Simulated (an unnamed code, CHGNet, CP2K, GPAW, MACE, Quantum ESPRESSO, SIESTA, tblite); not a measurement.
## I-4 (COD entry) Al2CdS4, size series (56 atoms): runs against a plane-wave reference

The cell holds 56 atoms: 16 Al, 8 Cd and 32 S. Its edges and angles: a = 11.128 Å, b = 11.128 Å, c = 10.320 Å, α = 90.0°, β = 90.0°, γ = 90.0°. It derives from Al2CdS4 (I-4 (measured, COD)), repeated 2×2×1. I-4 (COD entry) Al2CdS4 (cell 5.564, 5.564, 10.32, 90, 90, 90), 2 x 2 x 1 conventional cells; every coordinate displaced by a Gaussian of 0.08 Å. Then every atom was moved at random, 0.03 Å r.m.s. a Cartesian component.

Geometry: as built.

The reference, a calculation:

```
method                                           : Kohn-Sham DFT, PBE, PAW, plane waves (unnamed code); cutoff 420 eV, Γ point, fermi-dirac smearing of 0.05 eV; PAW set soft_2
r.m.s. force component                           : 1.254 eV/Å
longest force                                    : 4.442 eV/Å
pressure                                         : 1.232 GPa
gap (highest filled to lowest empty level) : 2.17 eV
SCF cycles                                       : 7
time                                             : 4.5 s on 8 threads of Arm Neoverse V2, shared host
CPU time                                         : 32 s
```

Runs, in no order:
A. CP2K PBE, DZVP-MOLOPT-SR, 350/50 Ry, diagonalisation: Kohn-Sham DFT, PBE, GTH-PBE pseudopotentials, Gaussian and plane waves, DZVP-MOLOPT-SR-GTH, diagonalisation
B. CP2K PBE, SZV-MOLOPT-SR, 350/50 Ry, diagonalisation: Kohn-Sham DFT, PBE, GTH-PBE pseudopotentials, Gaussian and plane waves, SZV-MOLOPT-SR-GTH, diagonalisation
C. CHGNet 0.3.0 potential: machine-learned interatomic potential CHGNet 0.3.0, trained on PBE(+U) plane-wave data
D. QE PBE, sssp-1.3.0-efficiency, 45/360 Ry: Kohn-Sham DFT, PBE, SSSP efficiency 1.3.0 pseudopotentials, plane waves
E. SIESTA PBE, DZP, shift 0.01 Ry, mesh 300 Ry: Kohn-Sham DFT, PBE, PseudoDojo 0.4.1 norm-conserving pseudopotentials (converted to PSML), numerical atomic orbitals (DZP), diagonalisation

Q: Order them from the smallest to the largest r.m.s. force difference.

D, A, E, C, B.

```tsv
run	Δ force, r.m.s. (meV/Å)	share of r.m.s. force (%)
D. QE PBE, sssp-1.3.0-efficiency, 45/360 Ry	15.6	1.24
A. CP2K PBE, DZVP-MOLOPT-SR, 350/50 Ry, diagonalisation	84.7	6.76
E. SIESTA PBE, DZP, shift 0.01 Ry, mesh 300 Ry	124	9.87
C. CHGNet 0.3.0 potential	187	14.9
B. CP2K PBE, SZV-MOLOPT-SR, 350/50 Ry, diagonalisation	317	25.3
```

Machine-learned potentials mimic data converged in k, so the reference's own k-point error enters their differences. The electronic-structure runs sample only Γ, in a cell whose shortest periodic width is 10 Å.

[Logs are printed without paths, hosts, clocks, repeated set-up lines and the standing remarks that a program may print on its own settings, such as how far it seeks lower states.]

[Hosts, paths, dates, database ids (printed as entryN), source tags and the programs' standing remarks are cut or masked in the printed files.]

[This study's Quantum ESPRESSO runs used version 7.5.]
